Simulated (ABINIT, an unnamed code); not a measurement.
# BaHCl (P4/nmm): G0W0 with ABINIT, start to end, part 2 of 3

How does a plane-wave GW calculation on BaHCl (P4/nmm) run from the first input to the gap?

ABINIT 10.8.3; LDA and many-body steps on it, plane waves. Known limits of the many-body steps: not at the basis limit; no spin-orbit coupling; coarse k mesh.

So far. Step 2 (Ground state): The gap is direct, at (0.000, 0.000, 0.500).

### Step 3. Bands along the symmetry lines

Level of this step: DFT, LDA, plane waves, norm-conserving pseudopotentials (ABINIT).

Levels along a band path, at the cheap level, show where the edges lie and whether the meshes to come will hold them.

Contents of run.abi:

```
acell 3*1.0 Angstrom
rprim 
  4.408000000000 0.000000000000 0.000000000000
  0.000000000000 4.408000000000 0.000000000000
  0.000000000000 0.000000000000 7.202000000000
ntypat 3
znucl 56 1 17
natom 6
typat 1 1 2 2 3 3
xred 
  0.000000000000 0.500000000000 0.215000000000
  0.500000000000 0.000000000000 0.785000000000
  0.000000000000 0.000000000000 0.000000000000
  0.500000000000 0.500000000000 0.000000000000
  0.000000000000 0.500000000000 0.650000000000
  0.500000000000 0.000000000000 0.350000000000
pp_dirpath "pseudos"
pseudos "Ba.upf, H.upf, Cl.upf"
ecut 31
iscf -2
irdden 1
kptopt 0
nkpt 75
kpt 
  0.00000000 0.00000000 0.00000000
  0.00000000 0.06250000 0.00000000
  0.00000000 0.12500000 0.00000000
  0.00000000 0.18750000 0.00000000
  0.00000000 0.25000000 0.00000000
  0.00000000 0.31250000 0.00000000
  0.00000000 0.37500000 0.00000000
  0.00000000 0.43750000 0.00000000
  0.00000000 0.50000000 0.00000000
  0.06250000 0.50000000 0.00000000
  0.12500000 0.50000000 0.00000000
  0.18750000 0.50000000 0.00000000
  0.25000000 0.50000000 0.00000000
  0.31250000 0.50000000 0.00000000
  0.37500000 0.50000000 0.00000000
  0.43750000 0.50000000 0.00000000
  0.50000000 0.50000000 0.00000000
  0.43750000 0.43750000 0.00000000
  0.37500000 0.37500000 0.00000000
  0.31250000 0.31250000 0.00000000
  0.25000000 0.25000000 0.00000000
  0.18750000 0.18750000 0.00000000
  0.12500000 0.12500000 0.00000000
  0.06250000 0.06250000 0.00000000
  0.00000000 0.00000000 0.00000000
  0.00000000 0.00000000 0.06250000
  0.00000000 0.00000000 0.12500000
  0.00000000 0.00000000 0.18750000
  0.00000000 0.00000000 0.25000000
  0.00000000 0.00000000 0.31250000
  0.00000000 0.00000000 0.37500000
  0.00000000 0.00000000 0.43750000
  0.00000000 0.00000000 0.50000000
  0.00000000 0.06250000 0.50000000
  0.00000000 0.12500000 0.50000000
  0.00000000 0.18750000 0.50000000
  0.00000000 0.25000000 0.50000000
  0.00000000 0.31250000 0.50000000
  0.00000000 0.37500000 0.50000000
  0.00000000 0.43750000 0.50000000
  0.00000000 0.50000000 0.50000000
  0.06250000 0.50000000 0.50000000
  0.12500000 0.50000000 0.50000000
  0.18750000 0.50000000 0.50000000
  0.25000000 0.50000000 0.50000000
  0.31250000 0.50000000 0.50000000
  0.37500000 0.50000000 0.50000000
  0.43750000 0.50000000 0.50000000
  0.50000000 0.50000000 0.50000000
  0.43750000 0.43750000 0.50000000
  0.37500000 0.37500000 0.50000000
  0.31250000 0.31250000 0.50000000
  0.25000000 0.25000000 0.50000000
  0.18750000 0.18750000 0.50000000
  0.12500000 0.12500000 0.50000000
  0.06250000 0.06250000 0.50000000
  0.00000000 0.00000000 0.50000000
  0.00000000 0.50000000 0.00000000
  0.00000000 0.50000000 0.06250000
  0.00000000 0.50000000 0.12500000
  0.00000000 0.50000000 0.18750000
  0.00000000 0.50000000 0.25000000
  0.00000000 0.50000000 0.31250000
  0.00000000 0.50000000 0.37500000
  0.00000000 0.50000000 0.43750000
  0.00000000 0.50000000 0.50000000
  0.50000000 0.50000000 0.00000000
  0.50000000 0.50000000 0.06250000
  0.50000000 0.50000000 0.12500000
  0.50000000 0.50000000 0.18750000
  0.50000000 0.50000000 0.25000000
  0.50000000 0.50000000 0.31250000
  0.50000000 0.50000000 0.37500000
  0.50000000 0.50000000 0.43750000
  0.50000000 0.50000000 0.50000000
istwfk *1
nband 25
nbdbuf 2
tolwfr 1e-08
nstep 40
prtwf 0
prtvol 0
indata_prefix "in"
outdata_prefix "out"
tmpdata_prefix "tmp"
```

On the command line:

```bash
> OMP_NUM_THREADS=1 mpirun -n 4 abinit run.abi > log
```

Numbers of over 12 decimals in the logs are rounded to 6 here.

Log:

```text
.Version 10.8.3 of ABINIT. v10.8.2 released Aug 2026.

 Symmetries : space group P4/n m m (#129); Bravais tP (primitive tetrag.)
[... echo of the input left out ...]
== DATASET  1 ==================================================================
-   mpi_nproc: 4, omp_nthreads: 1 (-1 if OMP is not activated)

--- !DatasetInfo
iteration_state: {dtset: 1, }
dimensions: {natom: 6, nkpt: 75, mband: 25, nsppol: 1, nspinor: 1, nspden: 1, mpw: 7838, }
cutoff_energies: {ecut:  31.0, pawecutdg:  -1.0, }
electrons: {nelect:   3.60000000E+01, charge:   0.00000000E+00, occopt:   1.00000000E+00, tsmear:   1.00000000E-02, }

 Real(R)+Recip(G) space primitive vectors, cartesian coordinates (Bohr,Bohr^-1):
 R(1)=  8.3299128  0.0000000  0.0000000  G(1)=  0.1200493  0.0000000  0.0000000
 R(2)=  0.0000000  8.3299128  0.0000000  G(2)=  0.0000000  0.1200493  0.0000000
 R(3)=  0.0000000  0.0000000 13.6098076  G(3)=  0.0000000  0.0000000  0.0734764
 Unit cell volume ucvol=  9.4434980E+02 bohr^3
 Angles (23,13,12)=  9.00000000E+01  9.00000000E+01  9.00000000E+01 degrees

 getcut: wavevector=  0.0000  0.0000  0.0000  ngfft=  45  45  72
         ecut(hartree)=     31.000   => boxcut(ratio)=   2.10749

--- Pseudopotential description ------------------------------------------------
- Ba Generated using ONCVPSP code by D. R. Hamann
- 56.00000  10.00000  180309                  znucl, zion, pspdat
12 -1012 2 -1 1912                            pspcod,pspxc,lmax,lloc,mmax
     nproj     2     2     2
  pspatm : epsatm=   25.95172157
         --- l  ekb(1:nproj) -->
             0    6.668455    0.685657
             1    5.046948    0.410312
             2    2.551809    0.419281
 pspatm: atomic psp has been read  and splines computed

- H Generated using ONCVPSP code by D. R. Hamann
-  1.00000   1.00000  180309                  znucl, zion, pspdat
12 -1012 1 -1 1180                            pspcod,pspxc,lmax,lloc,mmax
     nproj     2     1     0
  pspatm : epsatm=    0.35439867
         --- l  ekb(1:nproj) -->
[...]
1   -0.275071
 pspatm: atomic psp has been read  and splines computed

- Cl Generated using ONCVPSP code by D. R. Hamann
- 17.00000   7.00000  180309                  znucl, zion, pspdat
12 -1012 2 -1 1016                            pspcod,pspxc,lmax,lloc,mmax
     nproj     2     2     2
  pspatm : epsatm=    8.88507506
         --- l  ekb(1:nproj) -->
[...]
pspatm: atomic psp has been read  and splines computed

--------------------------------------------------------------------------------

================================================================================
 prteigrs : about to open file out_EIG
 Non-SCF case, kpt    1 (  0.00000  0.00000  0.00000), residuals and eigenvalues=
  6.91E-09  7.73E-09  4.34E-09  5.63E-09  4.35E-09  1.99E-09  3.06E-09  3.59E-09
[...]
Non-SCF case, kpt   75 (  0.50000  0.50000  0.50000), residuals and eigenvalues=
[...]
9.6032E-03  9.6032E-03  3.3754E-02  3.3754E-02  9.5058E-02  9.5058E-02
  2.9109E-01  2.9109E-01  3.2155E-01  3.2155E-01  3.6852E-01  3.6852E-01
[...]
--- !ResultsGS
iteration_state: {dtset: 1, }
comment   : Summary of ground state results
lattice_vectors:
- [  8.3299128,   0.0000000,   0.0000000, ]
- [  0.0000000,   8.3299128,   0.0000000, ]
- [  0.0000000,   0.0000000,  13.6098076, ]
lattice_lengths: [   8.32991,    8.32991,   13.60981, ]
lattice_angles: [ 90.000,  90.000,  90.000, ] # degrees, (23, 13, 12)
lattice_volume:   9.4434980E+02
convergence: {deltae:  0.000E+00, res2:  0.000E+00, residm:  9.995E-09, diffor:  0.000E+00, }
etotal    :  -9.06434463E+01
entropy   :   0.00000000E+00
fermie    :   1.05311954E-01
cartesian_stress_tensor: null
pressure_GPa: null
xred      :
- [  0.0000E+00,   5.0000E-01,   2.1500E-01, Ba]
- [  5.0000E-01,   0.0000E+00,   7.8500E-01, Ba]
- [  0.0000E+00,   0.0000E+00,   0.0000E+00,  H]
- [  5.0000E-01,   5.0000E-01,   0.0000E+00,  H]
- [  0.0000E+00,   5.0000E-01,   6.5000E-01, Cl]
- [  5.0000E-01,   0.0000E+00,   3.5000E-01, Cl]
cartesian_forces: null
force_length_stats: {min: null, max: null, mean: null, }

 Integrated electronic density in atomic spheres:
 ------------------------------------------------
 Atom  Sphere_radius  Integrated_density
[...]
================================================================================

 ----iterations are completed or convergence reached----

 Mean square residual over all n,k,spin=   51.705E-10; max=  99.951E-10
 reduced coordinates (array xred) for    6 atoms
[...]
0.000000000000      0.500000000000      0.650000000000
       0.500000000000      0.000000000000      0.350000000000

 cartesian coordinates (angstrom) at end:
    1      0.000000     2.204000     1.548430
    2      2.204000     0.000000     5.653570
    3      0.000000     0.000000     0.000000
    4      2.204000     2.204000     0.000000
    5      0.000000     2.204000     4.681300
    6      2.204000     0.000000     2.520700
 length scales=  1.889726125908  1.889726125908  1.889726125908 bohr
              =  1.000000000000  1.000000000000  1.000000000000 angstroms
 prteigrs : about to open file out_EIG
 Eigenvalues (hartree) for nkpt=  75  k points:
 kpt#   1, nband= 25, wtk=  1.00000, kpt=  0.0000  0.0000  0.0000 (reduced coord)
[...]
kpt#   2, nband= 25, wtk=  1.00000, kpt=  0.0000  0.0625  0.0000 (reduced coord)
[...]
kpt#   3, nband= 25, wtk=  1.00000, kpt=  0.0000  0.1250  0.0000 (reduced coord)
[...]
kpt#  74, nband= 25, wtk=  1.00000, kpt=  0.5000  0.5000  0.4375 (reduced coord)
[...]
0.38920
 kpt#  75, nband= 25, wtk=  1.00000, kpt=  0.5000  0.5000  0.5000 (reduced coord)
[...]
-0.29612   -0.29612   -0.00293   -0.00293    0.00960    0.00960    0.03375    0.03375
   0.09506    0.09506    0.29109    0.29109    0.32155    0.32155    0.36852    0.36852
   0.38921

== END DATASET(S) ==============================================================
================================================================================

 -outvars: echo values of variables after computation  --------
            nband          25
             nkpt          75
          spgroup         129
 [... the other variables as echoed above ...]

 Calculation completed.
```

This step gave:

| Quantity | Value |
| --- | --- |
| gap | 3.002 eV |
| k of the valence top | 0, 0, 0.5 |
| k of the conduction bottom | 0, 0, 0.5 |
| least direct gap | 3.002 eV |

The gap is 3.002 eV, as in the run before at this level.

The electronic bands at the labelled points (eV, zero at the top of the highest filled band):

```tsv
point	band 15	band 16	band 17	band 18	band 19	band 20	band 21	band 22
Γ	-1.87	-1.87	-0.92	-0.29	3.61	4.19	4.80	4.80
halfway	-2.15	-1.93	-0.46	-0.22	4.08	4.35	4.44	4.51
X	-2.18	-2.18	-0.29	-0.29	4.62	4.62	4.98	4.98
halfway	-2.20	-2.20	-0.37	-0.37	4.29	4.29	5.65	5.65
M	-1.97	-1.97	-0.30	-0.30	4.05	4.05	6.82	6.82
halfway	-2.07	-1.95	-0.52	-0.22	4.23	4.42	4.80	5.17
Γ	-1.87	-1.87	-0.92	-0.29	3.61	4.19	4.80	4.80
halfway	-1.86	-1.86	-0.39	-0.27	3.24	4.09	4.93	4.93
Z	-1.85	-1.85	-0.25	0.00	3.00	3.91	5.09	5.09
halfway	-2.16	-2.13	-0.13	-0.03	3.96	4.48	4.94	5.09
R	-2.26	-2.26	-0.08	-0.08	4.72	4.72	5.63	5.63
halfway	-2.22	-2.22	-0.21	-0.21	5.13	5.13	5.38	5.38
A	-1.95	-1.95	-0.28	-0.28	5.06	5.06	5.88	5.88
halfway	-2.26	-1.94	-0.16	-0.10	4.82	4.93	5.26	5.28
Z	-1.85	-1.85	-0.25	0.00	3.00	3.91	5.09	5.09
jump to X	-2.18	-2.18	-0.29	-0.29	4.62	4.62	4.98	4.98
halfway	-2.23	-2.23	-0.19	-0.19	4.71	4.71	5.23	5.23
R	-2.26	-2.26	-0.08	-0.08	4.72	4.72	5.63	5.63
jump to M	-1.97	-1.97	-0.30	-0.30	4.05	4.05	6.82	6.82
halfway	-1.96	-1.96	-0.29	-0.29	4.51	4.51	6.20	6.20
A	-1.95	-1.95	-0.28	-0.28	5.06	5.06	5.88	5.88
```

### Step 4. Empty states on the mesh, 4×4×2 mesh, 424 bands

The sums over transitions need many empty states on a uniform mesh; this step solves for them.

Contents of run.abi:

```
acell 3*1.0 Angstrom
rprim 
  4.408000000000 0.000000000000 0.000000000000
  0.000000000000 4.408000000000 0.000000000000
  0.000000000000 0.000000000000 7.202000000000
ntypat 3
znucl 56 1 17
natom 6
typat 1 1 2 2 3 3
xred 
  0.000000000000 0.500000000000 0.215000000000
  0.500000000000 0.000000000000 0.785000000000
  0.000000000000 0.000000000000 0.000000000000
  0.500000000000 0.500000000000 0.000000000000
  0.000000000000 0.500000000000 0.650000000000
  0.500000000000 0.000000000000 0.350000000000
pp_dirpath "pseudos"
pseudos "Ba.upf, H.upf, Cl.upf"
ecut 31
ngkpt 4 4 2
nshiftk 1
shiftk 0 0 0
kptopt 1
chksymbreak 0
iscf -2
irdden 1
istwfk *1
nband 424
nbdbuf 38
tolwfr 1e-09
nstep 60
prtvol 0
indata_prefix "in"
outdata_prefix "out"
tmpdata_prefix "tmp"
```

Log:

```text
.Version 10.8.3 of ABINIT. v10.8.2 released Aug 2026.

 Symmetries : space group P4/n m m (#129); Bravais tP (primitive tetrag.)
[... echo of the input left out ...]
== DATASET  1 ==================================================================
-   mpi_nproc: 4, omp_nthreads: 1 (-1 if OMP is not activated)

--- !DatasetInfo
iteration_state: {dtset: 1, }
dimensions: {natom: 6, nkpt: 12, mband: 424, nsppol: 1, nspinor: 1, nspden: 1, mpw: 7826, }
cutoff_energies: {ecut:  31.0, pawecutdg:  -1.0, }
electrons: {nelect:   3.60000000E+01, charge:   0.00000000E+00, occopt:   1.00000000E+00, tsmear:   1.00000000E-02, }

 Real(R)+Recip(G) space primitive vectors, cartesian coordinates (Bohr,Bohr^-1):
 R(1)=  8.3299128  0.0000000  0.0000000  G(1)=  0.1200493  0.0000000  0.0000000
 R(2)=  0.0000000  8.3299128  0.0000000  G(2)=  0.0000000  0.1200493  0.0000000
 R(3)=  0.0000000  0.0000000 13.6098076  G(3)=  0.0000000  0.0000000  0.0734764
 Unit cell volume ucvol=  9.4434980E+02 bohr^3
 Angles (23,13,12)=  9.00000000E+01  9.00000000E+01  9.00000000E+01 degrees

 getcut: wavevector=  0.0000  0.0000  0.0000  ngfft=  45  45  72
         ecut(hartree)=     31.000   => boxcut(ratio)=   2.10749

--- Pseudopotential description ------------------------------------------------
- Ba Generated using ONCVPSP code by D. R. Hamann
- 56.00000  10.00000  180309                  znucl, zion, pspdat
12 -1012 2 -1 1912                            pspcod,pspxc,lmax,lloc,mmax
     nproj     2     2     2
  pspatm : epsatm=   25.95172157
         --- l  ekb(1:nproj) -->
             0    6.668455    0.685657
             1    5.046948    0.410312
             2    2.551809    0.419281
 pspatm: atomic psp has been read  and splines computed

- H Generated using ONCVPSP code by D. R. Hamann
-  1.00000   1.00000  180309                  znucl, zion, pspdat
12 -1012 1 -1 1180                            pspcod,pspxc,lmax,lloc,mmax
     nproj     2     1     0
  pspatm : epsatm=    0.35439867
         --- l  ekb(1:nproj) -->
[...]
1   -0.275071
 pspatm: atomic psp has been read  and splines computed

- Cl Generated using ONCVPSP code by D. R. Hamann
- 17.00000   7.00000  180309                  znucl, zion, pspdat
12 -1012 2 -1 1016                            pspcod,pspxc,lmax,lloc,mmax
     nproj     2     2     2
  pspatm : epsatm=    8.88507506
         --- l  ekb(1:nproj) -->
[...]
pspatm: atomic psp has been read  and splines computed

--------------------------------------------------------------------------------

================================================================================
 prteigrs : about to open file out_EIG
 Non-SCF case, kpt    1 (  0.00000  0.00000  0.00000), residuals and eigenvalues=
  1.05E-10  7.84E-11  5.58E-11  3.79E-11  1.13E-10  9.66E-11  1.23E-10  7.87E-11
  7.38E-11  1.27E-10  4.48E-11  4.84E-11  1.04E-10  7.93E-11  8.11E-11  8.31E-11
  4.43E-11  4.55E-11  7.60E-11  7.59E-11  5.28E-11  5.85E-11  4.88E-11  5.00E-11
[...]
-8.4670E-01 -8.4500E-01 -4.1844E-01 -4.0499E-01 -3.0409E-01 -2.9929E-01
 -2.9929E-01 -2.9567E-01 -2.9425E-01 -2.9425E-01  4.8342E-04  1.5118E-02
  1.5118E-02  2.7748E-02  3.6535E-02  3.6535E-02  7.1363E-02  9.4486E-02
[...]
4.0194E+00  4.0237E+00  4.0237E+00  4.0416E+00  4.0575E+00  4.0634E+00
  4.0723E+00  4.0744E+00  4.0745E+00  4.0855E+00  4.0945E+00  4.0953E+00
  4.1029E+00  4.1042E+00  4.1175E+00  4.1290E+00
 prteigrs : prtvol=0 or 1, do not print more k-points.

--- !ResultsGS
iteration_state: {dtset: 1, }
comment   : Summary of ground state results
lattice_vectors:
- [  8.3299128,   0.0000000,   0.0000000, ]
- [  0.0000000,   8.3299128,   0.0000000, ]
- [  0.0000000,   0.0000000,  13.6098076, ]
lattice_lengths: [   8.32991,    8.32991,   13.60981, ]
lattice_angles: [ 90.000,  90.000,  90.000, ] # degrees, (23, 13, 12)
lattice_volume:   9.4434980E+02
convergence: {deltae:  0.000E+00, res2:  0.000E+00, residm:  9.987E-10, diffor:  0.000E+00, }
etotal    :  -9.06434463E+01
entropy   :   0.00000000E+00
fermie    :   1.05311954E-01
cartesian_stress_tensor: null
pressure_GPa: null
xred      :
- [  0.0000E+00,   5.0000E-01,   2.1500E-01, Ba]
- [  5.0000E-01,   0.0000E+00,   7.8500E-01, Ba]
- [  0.0000E+00,   0.0000E+00,   0.0000E+00,  H]
- [  5.0000E-01,   5.0000E-01,   0.0000E+00,  H]
- [  0.0000E+00,   5.0000E-01,   6.5000E-01, Cl]
- [  5.0000E-01,   0.0000E+00,   3.5000E-01, Cl]
cartesian_forces: null
force_length_stats: {min: null, max: null, mean: null, }

 Integrated electronic density in atomic spheres:
 ------------------------------------------------
 Atom  Sphere_radius  Integrated_density
[...]
================================================================================

 ----iterations are completed or convergence reached----

 Mean square residual over all n,k,spin=   36.017E-11; max=  99.866E-11
 reduced coordinates (array xred) for    6 atoms
[...]
0.000000000000      0.500000000000      0.650000000000
       0.500000000000      0.000000000000      0.350000000000

 cartesian coordinates (angstrom) at end:
    1      0.000000     2.204000     1.548430
    2      2.204000     0.000000     5.653570
    3      0.000000     0.000000     0.000000
    4      2.204000     2.204000     0.000000
    5      0.000000     2.204000     4.681300
    6      2.204000     0.000000     2.520700
 length scales=  1.889726125908  1.889726125908  1.889726125908 bohr
              =  1.000000000000  1.000000000000  1.000000000000 angstroms
 prteigrs : about to open file out_EIG
 Eigenvalues (hartree) for nkpt=  12  k points:
 kpt#   1, nband=424, wtk=  0.03125, kpt=  0.0000  0.0000  0.0000 (reduced coord)
[...]
4.01938    4.02366    4.02366    4.04162    4.05751    4.06342    4.07229    4.07444
   4.07449    4.08548    4.09447    4.09526    4.10287    4.10423    4.11748    4.12900
 prteigrs : prtvol=0 or 1, do not print more k-points.

== END DATASET(S) ==============================================================
================================================================================

 -outvars: echo values of variables after computation  --------
            nband         424
             nkpt          12
          spgroup         129
 [... the other variables as echoed above ...]

 Calculation completed.
```

This step gave:

| Property | Result |
| --- | --- |
| gap | 3.002 eV |
| k of the valence top | 0, 0, 0.5 |
| k of the conduction bottom | 0, 0, 0.5 |
| least direct gap | 3.002 eV |
| k points computed | 12 |
| lowest point of the top converged band, above the valence top | 101.5251 eV |

On this mesh the gap is 3.002 eV.

(Part 2 of 3 ends here.)

[Paths, hosts, dates, memory and timing lines, banners, echoed tables and standing remarks are left out of the program output.]

[Logs are printed without paths, hosts, clocks, repeated set-up lines and the standing remarks that a program may print on its own settings, such as how far it seeks lower states.]

[Runs of the session that timed out or met a known fault of the program may be left out.]

[Hosts, paths, dates, database ids (printed as entryN), source tags and the programs' standing remarks are cut or masked in the printed files.]

[G0W0 gaps are taken among the corrected bands and points alone; a level outside them can change the order at an edge.]

[Where the unnamed code stands beside ABINIT at settings called matched, ABINIT's density can come from a denser mesh and the files from another edition; pairs whose starting gaps differed by over 0.03 eV were left out, so agreement reads better than it is.]
